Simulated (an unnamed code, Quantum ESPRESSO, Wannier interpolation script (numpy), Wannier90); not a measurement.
# Ta: cost and accuracy of the Hall conductivities, part 2 of 2

Aim: repeat the whole chain for Ta with tighter settings, and see what each step buys.

unnamed code; PBE, plane waves, spinors with spin–orbit coupling; Wannier interpolation.

So far. Step 8 (Self-consistent run, the unnamed code): The run, held to time reversal, converged; its Fermi energy lies at 18.43 eV on this program's zero. Step 8 (Self-consistent run, the unnamed code): Against the run before, the free energy moves by -36 meV an atom.

## 9. Wannier functions

Level of this step: PBE plane-wave DFT on spinors with spin-orbit coupling, norm-conserving fully relativistic potentials; Wannier functions (unnamed code).

The Wannier step is made anew for this run.

Trial orbitals: Ta 6s, Ta 6p and Ta 5d (18 spinor functions). The windows are counted from the Fermi energy of the run before: outer to 36.2 eV above it, frozen to 4.0 eV.

Input file input.yaml:

```yaml
crystal:
  lattice:
    - [-1.65128, 1.65128, 1.65128]
    - [1.65128, -1.65128, 1.65128]
    - [1.65128, 1.65128, -1.65128]
  atoms:
    - { symbol: Ta, position: [0.0, 0.0, 0.0] }
kpoints:
  mp_grid: { grid: [11, 11, 11] }
scf:
  occupations: { method: fermi_dirac, width: 0.05 }
  n_extra_bands: 15
  max_iter: 120
hamiltonian:
  xc: pbe
  pseudopotentials: { kind: nc_fr }
magnetization:
  noncollinear: true
  spin_orbit: true
basis:
  ecutwfc: 790.0
checkpoint:
  read: ck
  post_process_only: true
output:
  wannier:
    kmesh: [7, 7, 7]
    projections:
      - { species: Ta, l: s, shell: 6 }
      - { species: Ta, l: p, shell: 6 }
      - { species: Ta, l: d, shell: 5 }
    seedname: w
    disentanglement: { window: [10.41, 54.64], frozen_window: [10.41, 22.43] }
```

On the command line:

```console
> dft run input.yaml --threads 4 --pin off --max-ram 8192MiB --backend cpu --events-out ev --progress --plain --runs-dir out
```

Numbers of over 12 decimals in the logs are rounded to 6 here.

Output:

```text
Ta: the file doesn't list 6p, so it is added from the neutral free atom
[...]
Crystal: 1 atoms, lattice volume = 18.010 Å³
Basis set: ecut = 790 eV, 935 PW (Γ)
Bands: 28, of which v1, the nominal top of the filled ones, is band 13 counted from 1 (12 counted from 0)
Symmetry: 48 space group operations + 48 with time reversal
[...]
k-points: 56 of 1331
[...]
--- Band table (eV; the first three rows and the last of 56) ---
  k-point 0: bands = [... 9 lower, 10.5631, 19.0520, 19.0520, 19.0520, 19.0520, 19.4730, 19.4730, 22.5325, ... 11 higher]
  k-point 1: bands = [... 9 lower, 10.9273, 18.8913, 18.8913, 19.0768, 19.0768, 19.6503, 19.6503, 22.1779, ... 11 higher]
  k-point 2: bands = [... 9 lower, 11.9122, 18.3759, 18.3759, 18.7047, 18.7047, 20.6359, 20.6359, 21.8088, ... 11 higher]
  k-point 55: bands = [... 9 lower, 14.7576, 14.7987, 14.7987, 23.8006, 23.8006, 24.5113, 24.5113, 25.2388, ... 11 higher]
[key lines of the parts left out:]
Magnetization: |M| = 0.0000 μB,  M = (+0.0000, +0.0000, +0.0000) μB
Free energy (F): -1775.112836 eV
Fermi energy:    18.428490 eV
```

Run time: 36 s. Hardware: 4 threads of Arm Neoverse N1, shared host; peak memory 1.2 GiB.

The run warns that some states missed the solver's threshold; the test on the path below shows whether that reached the model.

The run wrote the overlaps, projections and energies for the next step.

## 10. Sums over the zone

The script again builds its own model from the overlaps and sums it.

Input file berry.in:

```
seed = w
model = projections
fermi_energy = 18.42849
temperature = 300
threads = 4
electrons = 5
meshes = 42 42 42  91 91 91  133 133 133
reduce_mesh = true
outer_window = 10.41 54.37
frozen_window = 10.41 22.43
subspace_iterations = 15
spread_steps = 150
start = atomic
l_leaves_out = 2  # p shells of the metals
broadening = 0.1
bands_file = bands.tsv
path = 0 0 0  0.5 -0.5 0.5  0 0 0.5  0 0 0  0.25 0.25 0.25  0.5 -0.5 0.5
check_window = 1.5
```

On the command line:

```console
> python berry.py berry.in
```

Output:

```text
Wannier interpolation of Berry-phase quantities

 bands 44, functions 18, k-points 343 (7 7 7), neighbours 12
 states in the outer window: 30 to 34; frozen: 4 to 10
 subspace: Omega_I = 19.4483 A^2 after 15 iterations; least singular value of the projections 3.34e-02; spread descent 45 steps; share on the trial orbitals 0.9879
 total spread 32.0880 A^2
   n      centre (A)                     spread (A^2)
   1    0.0000    0.0000    0.0000     1.9972
   2    0.0001    0.0000    0.0000     1.9972
   3    0.0000    0.0000    0.0000     2.6458
   4    0.0000    0.0000    0.0000     2.6458
   5    0.0001    0.0000    0.0000     2.6460
   6   -0.0001    0.0000    0.0000     2.6460
[...]
sums are averaged over 96 operations of the point group (48 with time reversal)
 Fermi level of the model for 5 electrons at 300 K: 18.4180 eV (-10 meV from the typed one)

 bands on the path within 1.5 eV of the Fermi level: miss against the run's own, r.m.s. 17.2 meV, largest 91 meV (484 levels)
 model ready after 27 s

 anomalous Hall conductivity at the Fermi level (S/cm)
   mesh            T = 0: yz          zx          xy    |  T: yz          zx          xy       seconds   points summed
   42   42   42          0.0         0.0         0.0  |         0.0         0.0         0.0      21.2     74088
   91   91   91          0.0         0.0         0.0  |         0.0         0.0         0.0       8.6     28812
  133  133  133          0.0         0.0         0.0  |         0.0         0.0         0.0      20.9     75460
 mesh 42 42 42: spin Hall z:xy x:yz y:zx    -125.1    -125.1    -125.1; orbital    4069.4    4069.4    4069.4; Nernst   0.000   0.000   0.000
 mesh 91 91 91: spin Hall z:xy x:yz y:zx    -124.8    -124.8    -124.8; orbital    4069.2    4069.2    4069.2; Nernst   0.000   0.000   0.000
 mesh 133 133 133: spin Hall z:xy x:yz y:zx    -125.1    -125.1    -125.1; orbital    4069.2    4069.2    4069.2; Nernst   0.000   0.000   0.000
 largest part removed by the averaging on the shifted mesh 42 42 42 (noise of model and mesh): ahc 0, shc 8, ohc 6

 at the Fermi level, T = 300 K: states below 5.000, density of states 1.342 /eV a cell
[...]
plasma energies xx yy zz (eV):    8.669    8.669    8.669
[...]
spin Hall conductivity ((hbar/e) S/cm); rows current, columns field
   x         0.0        0.0        0.0
             0.0        0.0     -125.1
             0.0      125.1        0.0
   y         0.0        0.0      125.1
             0.0        0.0        0.0
          -125.1        0.0        0.0
   z         0.0     -125.1        0.0
           125.1        0.0        0.0
             0.0        0.0        0.0
 orbital (atom-centred) Hall conductivity ((hbar/e) S/cm); rows current, columns field
   x         0.0        0.0        0.0
             0.0        0.0     4069.2
             0.0    -4069.2        0.0
   y         0.0        0.0    -4069.2
             0.0        0.0        0.0
          4069.2        0.0        0.0
   z         0.0     4069.2        0.0
         -4069.2        0.0        0.0
             0.0        0.0        0.0
[...]
done after 78 s
```

Run time: 78 s. Hardware: 4 threads; peak memory 0.63 GiB; 4 min of CPU time.

The model follows the run's bands within 1.5 eV of the Fermi energy to 17 meV r.m.s. and 91 meV at worst, inside the 50 and 400 meV that were set as limits.

On the meshes from coarse to fine the spin Hall component z:xy at 300 K reads -125, -125 and -125 (hbar/e) S/cm. The last step changes it by under 1 %, so at the Fermi energy the sum has settled for this model.

## 11. Trends

```
                                run  spin Hall conductivity ((hbar/e) S/cm)  miss along the path near the Fermi energy, r.m.s. (eV)  core-minutes
   630 eV, SCF 9×9×9, Wannier 6×6×6                                    -134                                                  0.0156           6.1
790 eV, SCF 11×11×11, Wannier 7×7×7                                    -125                                                  0.0172           8.2
```

The runs together, line z:xy. Spin Hall conductivity, z:xy against shift of the Fermi energy, zero at the neutral filling; values in (hbar/e) S/cm:

```
shift of the Fermi energy (eV)  630 eV, SCF 9×9×9, Wannier 6×6×6  790 eV, SCF 11×11×11, Wannier 7×7×7
                         -1.50                               546                                  532
                         -1.40                               495                                  502
                         -1.30                               290                                  343
                         -1.20                              54.5                                 80.5
                         -1.10                              -149                                 -136
                         -1.00                              -263                                 -241
                         -0.90                              -297                                 -272
                         -0.80                              -300                                 -287
                         -0.65                              -359                                 -355
                         -0.55                              -472                                 -479
                         -0.45                              -451                                 -451
                         -0.35                              -256                                 -251
                         -0.25                              -145                                 -138
                         -0.15                              -120                                 -110
                         -0.05                              -125                                 -116
                          0.00                              -134                                 -125
                          0.05                              -146                                 -138
                          0.15                              -181                                 -178
                          0.25                              -236                                 -237
                          0.35                              -315                                 -319
                          0.45                              -425                                 -430
                          0.55                              -574                                 -581
                          0.65                              -759                                 -767
                          0.80                              -916                                 -925
                          0.90                              -986                                 -996
                          1.00                             -1048                                -1058
                          1.10                             -1062                                -1075
                          1.20                             -1024                                -1038
                          1.30                              -987                                -1001
                          1.40                              -958                                 -972
                          1.50                              -934                                 -946
```

## 12. What came out

```yaml
spin_hall_conductivity_z_xy_630_ev_scf_9x9x9_wannier_6x6x6: -134 (hbar/e) S/cm
spin_hall_conductivity_z_xy_790_ev_scf_11x11x11_wannier_7x7x7: -125 (hbar/e) S/cm
```

What this shows: Runs whose values don't stand are left out. From the first to the last of the runs compared the spin Hall conductivity goes from -134 to -125 (hbar/e) S/cm, at 1.3 times the cost; the last two runs agree within 8 %. The key l_leaves_out is set in some of the runs alone, so the orbital Hall values in their logs rest on different operators. Only the intrinsic part is computed; wherever there are carriers, scattering adds side-jump and skew parts of either sign.

[Logs and program files are shortened in this print: banners, set-up blocks, solver, clock and traceback lines can be left out without a mark of their own.]

[Logs are printed without paths, hosts, clocks, repeated set-up lines and the standing remarks that a program may print on its own settings, such as how far it seeks lower states.]

[Hosts, paths, dates, database ids (printed as entryN), source tags and the programs' standing remarks are cut or masked in the printed files.]

[Where a cell is said to come from a database of computed structures, the database is the Materials Project.]

[Lattice constants of own cells that a recipe calls measured were typed without a cited source.]

[This study's Quantum ESPRESSO runs used version 7.5.]
